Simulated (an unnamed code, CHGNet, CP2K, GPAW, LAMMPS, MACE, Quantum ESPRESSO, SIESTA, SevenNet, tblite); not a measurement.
**Quantum ESPRESSO runs on amorphous 73P2O5-20PbO-7Al2O3 (mol %) (88 atoms)**

Wanted: Quantum ESPRESSO inputs and outputs for amorphous 73P2O5-20PbO-7Al2O3 (mol %) (88 atoms), checked against a plane-wave reference.

Main program and level: Quantum ESPRESSO 7.5; the method is named at each step.

### Step 1. Set-up

The cell holds 88 atoms: 22 P, 3 Pb, 2 Al and 61 O. Cell: a = 10.812 Å, b = 10.812 Å, c = 10.812 Å, α = 90.0°, β = 90.0°, γ = 90.0°. 88 atoms (22 P, 3 Sr, 2 Al, 61 O) placed at random at 2.63 g/cm³, melted at 5000 K for 10 ps at fixed volume with the Morse and Coulomb pair potential with partial charges (Pedone, Malavasi, Menziani, Cormack and Segre, J. Phys. Chem. B 110, 11780 (2006)). Quenched from 5000 K to 300 K at 10 K/ps and fixed volume, held 10 ps at zero pressure, then minimised at fixed cell. Then Sr was replaced by Pb and the cell scaled by 1.008 (the potential has no terms for the new elements, so the cell is a start for a DFT relaxation).

The yardstick, on the same geometry:

| Quantity | Value |
| --- | --- |
| method | Kohn-Sham DFT, PBE, PAW, plane waves (unnamed code); cutoff 420 eV, Γ point, fermi-dirac smearing of 0.05 eV; PAW set soft_2 |
| r.m.s. force component | 1.353 eV/Å |
| longest force | 6.082 eV/Å |
| pressure | -2.03 GPa |
| gap (highest filled to lowest empty level) | 0.8801 eV |
| SCF cycles | 11 |
| time | 9.6 s on 8 threads of Arm Neoverse V2, shared host |
| CPU time | 69 s |

### Step 2. PBE, sssp-1.3.0-efficiency, 60/480 Ry

Method: Kohn-Sham DFT, PBE, SSSP efficiency 1.3.0 pseudopotentials, plane waves.

pw.in reads:

```
&control
  calculation = 'scf'
  pseudo_dir = './pseudo'
  outdir = './tmp'
  disk_io = 'none'
  tprnfor = .true.
  tstress = .true.
/
&system
  ibrav = 0
  nat = 88
  ntyp = 4
  ecutwfc = 60
  ecutrho = 480
  nosym = .true.
  occupations = 'smearing'
  smearing = 'fd'
  degauss = 0.003675
/
&electrons
  conv_thr = 4.4e-07
  electron_maxstep = 100
  mixing_beta = 0.4
  mixing_mode = 'plain'
  diagonalization = 'david'
/
ATOMIC_SPECIES
P 30.974 P.upf
Pb 207.200 Pb.upf
Al 26.982 Al.upf
O 15.999 O.upf
CELL_PARAMETERS angstrom
10.81220 0.00000 0.00000
0.00000 10.81220 0.00000
0.00000 0.00000 10.81220
ATOMIC_POSITIONS crystal
P 0.81820 0.19644 0.35154
P 0.53365 0.46198 0.53008
P 0.91850 0.79954 0.07073
P 0.92143 0.39195 0.00296
P 0.23308 0.93496 0.42722
P 0.53112 0.12260 0.70110
P 0.18543 0.46560 0.68391
P 0.17855 0.12315 0.04715
P 0.91259 0.60374 0.45290
P 0.80673 0.19928 0.64055
P 0.00613 0.00401 0.25635
P 0.37819 0.30780 0.34182
P 0.34921 0.50021 0.91821
P 0.63974 0.86493 0.04967
P 0.05103 0.79635 0.81238
P 0.78638 0.46057 0.24084
P 0.88642 0.47011 0.71849
P 0.19078 0.66244 0.47861
P 0.19033 0.40168 0.13296
P 0.78978 0.85891 0.42664
P 0.54542 0.28740 0.93495
P 0.19737 0.20408 0.54710
Pb 0.63008 0.74607 0.70902
Pb 0.38434 0.85926 0.90052
Pb 0.49211 0.69692 0.29779
Al 0.05545 0.08979 0.77161
Al 0.57144 0.12568 0.19542
O 0.90027 0.25504 0.01798
O 0.96772 0.80002 0.93470
O 0.49507 0.98787 0.71084
O 0.96386 0.69015 0.14027
O 0.54018 0.77665 0.09091
O 0.06064 0.41691 0.03418
O 0.31551 0.37372 0.23066
O 0.84578 0.72958 0.46472
O 0.20421 0.80674 0.49489
O 0.65174 0.49163 0.23554
O 0.85300 0.54587 0.33639
O 0.63430 0.87852 0.90976
O 0.84311 0.45426 0.10895
O 0.55144 0.22570 0.06171
O 0.11758 0.95232 0.33921
O 0.06409 0.21326 0.49628
O 0.10369 0.07780 0.16199
O 0.00056 0.71641 0.71049
O 0.61909 0.99000 0.11256
O 0.70133 0.13757 0.29903
O 0.28160 0.62752 0.38118
O 0.84115 0.33278 0.68419
O 0.17595 0.75059 0.85618
O 0.25531 0.47278 0.80895
O 0.27741 0.24768 0.42392
O 0.10367 0.11417 0.92785
O 0.05295 0.63749 0.44282
O 0.04484 0.46000 0.71173
O 0.78403 0.56797 0.73518
[... 28 atom lines left out ...]
O 0.29336 0.04512 0.03053
O 0.43812 0.38579 0.93163
O 0.34940 0.91513 0.35558
O 0.41682 0.61794 0.89420
K_POINTS gamma
```

Started as:

```sh
OMP_NUM_THREADS=1 mpirun -np 4 pw.x -in pw.in > output.txt
```

Output:

```text
Program PWSCF
     gamma-point specific algorithms are used
     one sub-group per band group will be used
     scalapack distributed-memory algorithm (size of sub-group:  2*  2 procs)
     Parallelization info
     sticks:   dense  smooth     PW     G-vecs:    dense   smooth      PW
     Min        3987    1996    500               378785   133932   16759
     Max        3990    1998    501               378790   133938   16764
     Sum       15957    7989   2001              1515155   535745   67043
     bravais-lattice index     =            0
     lattice parameter (alat)  =      20.4321  a.u.
     unit-cell volume          =    8529.7993 (a.u.)^3
     number of atoms/cell      =           88
     number of atomic types    =            4
     number of electrons       =       524.00
     number of Kohn-Sham states=          314
     kinetic-energy cutoff     =      60.0000  Ry
     charge density cutoff     =     480.0000  Ry
     scf convergence threshold =      4.4E-07
     mixing beta               =       0.4000
     number of iterations used =            8  plain     mixing
     Exchange-correlation= SLA  PW   PBX  PBC
                           (   1   4   3   4   0   0   0)
     crystal axes: (cart. coord. in units of alat)
               a(1) = (   1.000000   0.000000   0.000000 )
               a(2) = (   0.000000   1.000000   0.000000 )
               a(3) = (   0.000000   0.000000   1.000000 )
     reciprocal axes: (cart. coord. in units 2 pi/alat)
               b(1) = (  1.000000  0.000000  0.000000 )
               b(2) = (  0.000000  1.000000  0.000000 )
               b(3) = (  0.000000  0.000000  1.000000 )
     PseudoPot. # 1 for P :
     Pseudo is Ultrasoft + core correction, Zval =  5.0
     PseudoPot. # 2 for Pb:
     Pseudo is Projector augmented-wave + core cor, Zval = 14.0
     PseudoPot. # 3 for Al:
     Pseudo is Projector augmented-wave + core cor, Zval =  3.0
     PseudoPot. # 4 for O :
     Pseudo is Projector augmented-wave + core cor, Zval =  6.0
     atomic species   valence    mass     pseudopotential
     P                 5.00    30.97400     P ( 1.00)
     Pb               14.00   207.20000     Pb( 1.00)
     Al                3.00    26.98200     Al( 1.00)
     O                 6.00    15.99900     O ( 1.00)
     No symmetry found
   Cartesian axes
     number of k points=     1  Fermi-Dirac smearing, width (Ry)=  0.0037
                       cart. coord. in units 2pi/alat
        k(    1) = (   0.0000000   0.0000000   0.0000000), wk =   2.0000000
     Dense  grid:   757578 G-vectors     FFT dimensions: ( 144, 144, 144)
     Smooth grid:   267873 G-vectors     FFT dimensions: ( 108, 108, 108)
     Initial potential from superposition of free atoms
     starting charge     523.9848, renormalised to     524.0000
     Starting wfcs are  367 randomized atomic wfcs
     Self-consistent Calculation
     iteration #  1     ecut=    60.00 Ry     beta= 0.40
     total energy              =   -5538.36095259 Ry
     estimated scf accuracy    <      23.95345563 Ry
     iteration #  2     ecut=    60.00 Ry     beta= 0.40
     total energy              =   -5544.00722636 Ry
     estimated scf accuracy    <       1.12312469 Ry
     iteration #  3     ecut=    60.00 Ry     beta= 0.40
     total energy              =   -5544.17896843 Ry
     estimated scf accuracy    <       0.38311250 Ry
     iteration #  4     ecut=    60.00 Ry     beta= 0.40
     total energy              =   -5544.20079985 Ry
     estimated scf accuracy    <       0.09001135 Ry
     iteration #  5     ecut=    60.00 Ry     beta= 0.40
     total energy              =   -5544.21358876 Ry
     estimated scf accuracy    <       0.02532060 Ry
     iteration #  6     ecut=    60.00 Ry     beta= 0.40
     c_bands:  1 eigenvalues not converged
     total energy              =   -5544.21531124 Ry
     estimated scf accuracy    <       0.00464994 Ry
     iteration #  7     ecut=    60.00 Ry     beta= 0.40
     total energy              =   -5544.21815594 Ry
     estimated scf accuracy    <       0.00193614 Ry
     iteration #  8     ecut=    60.00 Ry     beta= 0.40
     total energy              =   -5544.21829388 Ry
     estimated scf accuracy    <       0.00020574 Ry
     iteration #  9     ecut=    60.00 Ry     beta= 0.40
     total energy              =   -5544.21839263 Ry
     estimated scf accuracy    <       0.00005149 Ry
     iteration # 10     ecut=    60.00 Ry     beta= 0.40
     total energy              =   -5544.21839973 Ry
     estimated scf accuracy    <       0.00000606 Ry
     iteration # 11     ecut=    60.00 Ry     beta= 0.40
     total energy              =   -5544.21840413 Ry
     estimated scf accuracy    <       0.00000061 Ry
     iteration # 12     ecut=    60.00 Ry     beta= 0.40
     End of self-consistent calculation
          k = 0.0000 0.0000 0.0000 ( 33522 PWs)   bands (ev):
   -20.9997 -20.7471 -20.4418 -20.1829 -20.0110 -19.7554 -19.5111 -19.4595
   -19.3074 -18.9893 -18.8304 -18.7798 -18.6753 -18.6183 -18.5504 -18.4386
   -18.3401 -18.2756 -18.1515 -18.0410 -17.9052 -17.7078 -17.4408 -17.2947
   -17.1335 -17.0667 -16.9635 -16.9052 -16.8700 -16.7871 -16.6547 -16.5269
   -16.3024 -16.1874 -16.0839 -16.0747 -15.9950 -15.8651 -15.7448 -15.7110
   -15.4631 -15.4305 -15.4250 -15.1869 -15.1673 -14.9425 -14.9232 -14.8383
   -14.8053 -14.7649 -14.6576 -14.3697 -14.3464 -13.8339 -13.5973 -13.5699
   -13.4685 -13.4528 -13.4377 -13.3775 -13.3351 -13.2988 -13.2851 -13.0924
   -12.9768 -12.9508 -12.8956 -12.8780 -12.8438 -12.7791 -12.4524 -12.4269
   -12.3970 -12.3220 -12.2903 -12.2378 -11.5659 -11.4068 -10.7865 -10.5271
   -10.2304  -9.7218  -9.3354  -9.1525  -8.9804  -8.8538  -8.6433  -8.4824
    -8.1157  -8.0315  -7.9001  -7.7319  -7.6340  -7.4608  -7.3807  -7.2250
[...]
7.6660   7.7738   7.8634   7.8945   8.1862   8.3707   8.4945   8.5213
     8.6870   8.6975   8.9265   9.0120   9.0665   9.1671   9.3071   9.4619
     9.5302   9.6159   9.7633   9.7963   9.8685   9.9861  10.0695  10.2276
    10.2577  10.4154  10.4838  10.5795  10.6673  10.7176  10.7509  10.8480
    10.8804  10.9902  11.0157  11.0538  11.1211  11.1761  11.2374  11.2767
    11.3805  11.4312
     the Fermi energy is     5.1688 ev
!    total energy              =   -5544.21840418 Ry
     estimated scf accuracy    <       0.00000015 Ry
     smearing contrib. (-TS)   =      -0.00002253 Ry
     internal energy E=F+TS    =   -5544.21838166 Ry
     The total energy is F=E-TS. E is the sum of the following terms:
     one-electron contribution =   -1592.87345867 Ry
     hartree contribution      =    1071.87522621 Ry
     xc contribution           =    -696.95374343 Ry
     ewald contribution        =   -1491.98442936 Ry
     one-center paw contrib.   =   -2834.28197641 Ry
     convergence has been achieved in  12 iterations
     Forces acting on atoms (cartesian axes, Ry/au):
     atom    1 type  1   force =    -0.09847719   -0.02964779   -0.05317459
     atom    2 type  1   force =     0.08312765   -0.05140140    0.15436318
     atom    3 type  1   force =     0.05941981   -0.11178386    0.04131063
     atom    4 type  1   force =     0.12183115   -0.19680703    0.01010191
     atom    5 type  1   force =     0.07825665    0.07437182   -0.04471021
     atom    6 type  1   force =    -0.15744153    0.04575081   -0.07708406
     atom    7 type  1   force =    -0.04010927   -0.08518840   -0.06459435
     atom    8 type  1   force =     0.01356429   -0.03260019   -0.06652271
     atom    9 type  1   force =    -0.02555236    0.00197882    0.08142723
     atom   10 type  1   force =     0.01480803   -0.01166347    0.08672839
     atom   11 type  1   force =     0.00468085   -0.08662699   -0.00450222
     atom   12 type  1   force =     0.01145420    0.01286917   -0.00077205
[...]
atom   84 type  4   force =    -0.05900761    0.00227176   -0.03614772
     atom   85 type  4   force =     0.02277398   -0.00132481    0.02011910
     atom   86 type  4   force =    -0.08930946    0.02578455   -0.00482648
     atom   87 type  4   force =    -0.00137522   -0.01056659    0.00062274
     atom   88 type  4   force =    -0.01890287   -0.00869628    0.02222106
     Total force =     0.838848     Total SCF correction =     0.000874
     Computing stress (Cartesian axis) and pressure
          total   stress  (Ry/bohr**3)                   (kbar)     P=      -14.85
  -0.00012034   0.00003842   0.00003189          -17.70        5.65        4.69
   0.00003842  -0.00001837  -0.00000800            5.65       -2.70       -1.18
   0.00003189  -0.00000800  -0.00016406            4.69       -1.18      -24.13
     Message from routine punch:
     Nothing written, as per user request (disk_io='none')
```

Banners, paths, timers and routine set-up lines are dropped from the logs unmarked, and long logs keep their key lines alone; longer cuts are marked.

Compared with the plane-wave run:

| Quantity | Value |
| --- | --- |
| r.m.s. force component | 1.327 eV/Å |
| r.m.s. difference of force components | 83.09 meV/Å |
| longest difference of force vectors | 272.9 meV/Å |
| force difference over r.m.s. force | 6.142 % |
| slope of forces against the reference's | 0.9794 |
| correlation of force components | 0.9983 |
| gap (highest filled to lowest empty level) | 0.8821 eV |
| gap difference | 0.002 eV |
| pressure | -1.484 GPa |
| pressure difference | 0.5454 GPa |

Length of the force difference by element (eV/Å):

| element | atoms | mean | most |
| --- | --- | --- | --- |
| Al | 2 | 0.028 | 0.042 |
| O | 61 | 0.13 | 0.27 |
| P | 22 | 0.12 | 0.18 |
| Pb | 3 | 0.0056 | 0.007 |

Levels nearest the highest filled one (eV from it): -1.54, -1.46, -1.39, -1.25, -1.24, -1.14, -0.93, -0.82, -0.72, -0.64, -0.44, 0.00, 0.88, 1.00, 1.54, 1.79, 2.04, 2.35, 2.38, 2.52, 2.62, 2.85, 2.94, 3.04.

Local excerpt of 10 atoms (numbers count through the whole input) about P4, which bears the longest force; x, y, z are measured from there.

| atom | x | y | z | distance (Å) | Fx | Fy | Fz (eV/Å) |
| --- | --- | --- | --- | --- | --- | --- | --- |
| P4 | 0.00 | 0.00 | 0.00 | 0.00 | 3.13 | -5.06 | 0.26 |
| O28 | -0.23 | -1.48 | 0.16 | 1.51 | -0.56 | 0.82 | -0.46 |
| O80 | -0.18 | 0.59 | -1.41 | 1.54 | -0.49 | 0.74 | -0.45 |
| O33 | 1.51 | 0.27 | 0.34 | 1.57 | 0.34 | 1.50 | -1.69 |
| O40 | -0.85 | 0.67 | 1.15 | 1.58 | -0.95 | 2.29 | 1.42 |
| O58 | -2.77 | -0.47 | -1.06 | 3.00 | -0.71 | 0.16 | -0.11 |
| P16 | -1.46 | 0.74 | 2.57 | 3.05 | -2.87 | -0.06 | -1.52 |
| P17 | -0.38 | 0.85 | -3.08 | 3.21 | -1.44 | 2.15 | 1.62 |
| P19 | 2.91 | 0.11 | 1.41 | 3.23 | -4.46 | -1.79 | 2.50 |
| O76 | 1.99 | 0.34 | 2.61 | 3.30 | 1.11 | 0.53 | -0.67 |

Forces lie 6.1 % from the reference's.

Left out of this page: QE PBE, sssp-1.3.0-efficiency, 60/480 Ry (killed or ended with an error).

### Step 3. What came out

```yaml
force_difference_from_the_reference: QE PBE, sssp-1.3.0-efficiency, 60/480 Ry, 6.1 %
```

PBE on plane waves or a grid with other potentials, cutoffs or grids differs from the reference by 6.1 % (QE PBE, sssp-1.3.0-efficiency, 60/480 Ry) of the r.m.s. force; potentials, valence shells or grid differ, and the table alone doesn't part them (QE's 60 Ry are 816 eV, against the reference's 420 eV). PBE gaps agree with the reference's 0.880 eV within 0.003 eV. The quench rate of 10 K/ps is many orders above laboratory rates, so the cell is likely richer in defects and strain than a real sample. The network of bonds at the start is that of the classical potential that made the cell, and needn't be the one that DFT or experiment would give. The reference's pressure of -2.0 GPa belongs to a cell and atoms that aren't relaxed at this level. The electronic-structure runs sample only Γ, in a cell whose shortest periodic width is 11 Å. Spin–orbit coupling is left out, which matters for the levels of the heavy elements.

[Also dropped from logs without a mark: logging warnings of Python, and SIESTA's first energy breakdown and zero terms.]

[Logs are printed without paths, hosts, clocks, repeated set-up lines and the standing remarks that a program may print on its own settings, such as how far it seeks lower states.]

[Hosts, paths, dates, database ids (printed as entryN), source tags and the programs' standing remarks are cut or masked in the printed files.]
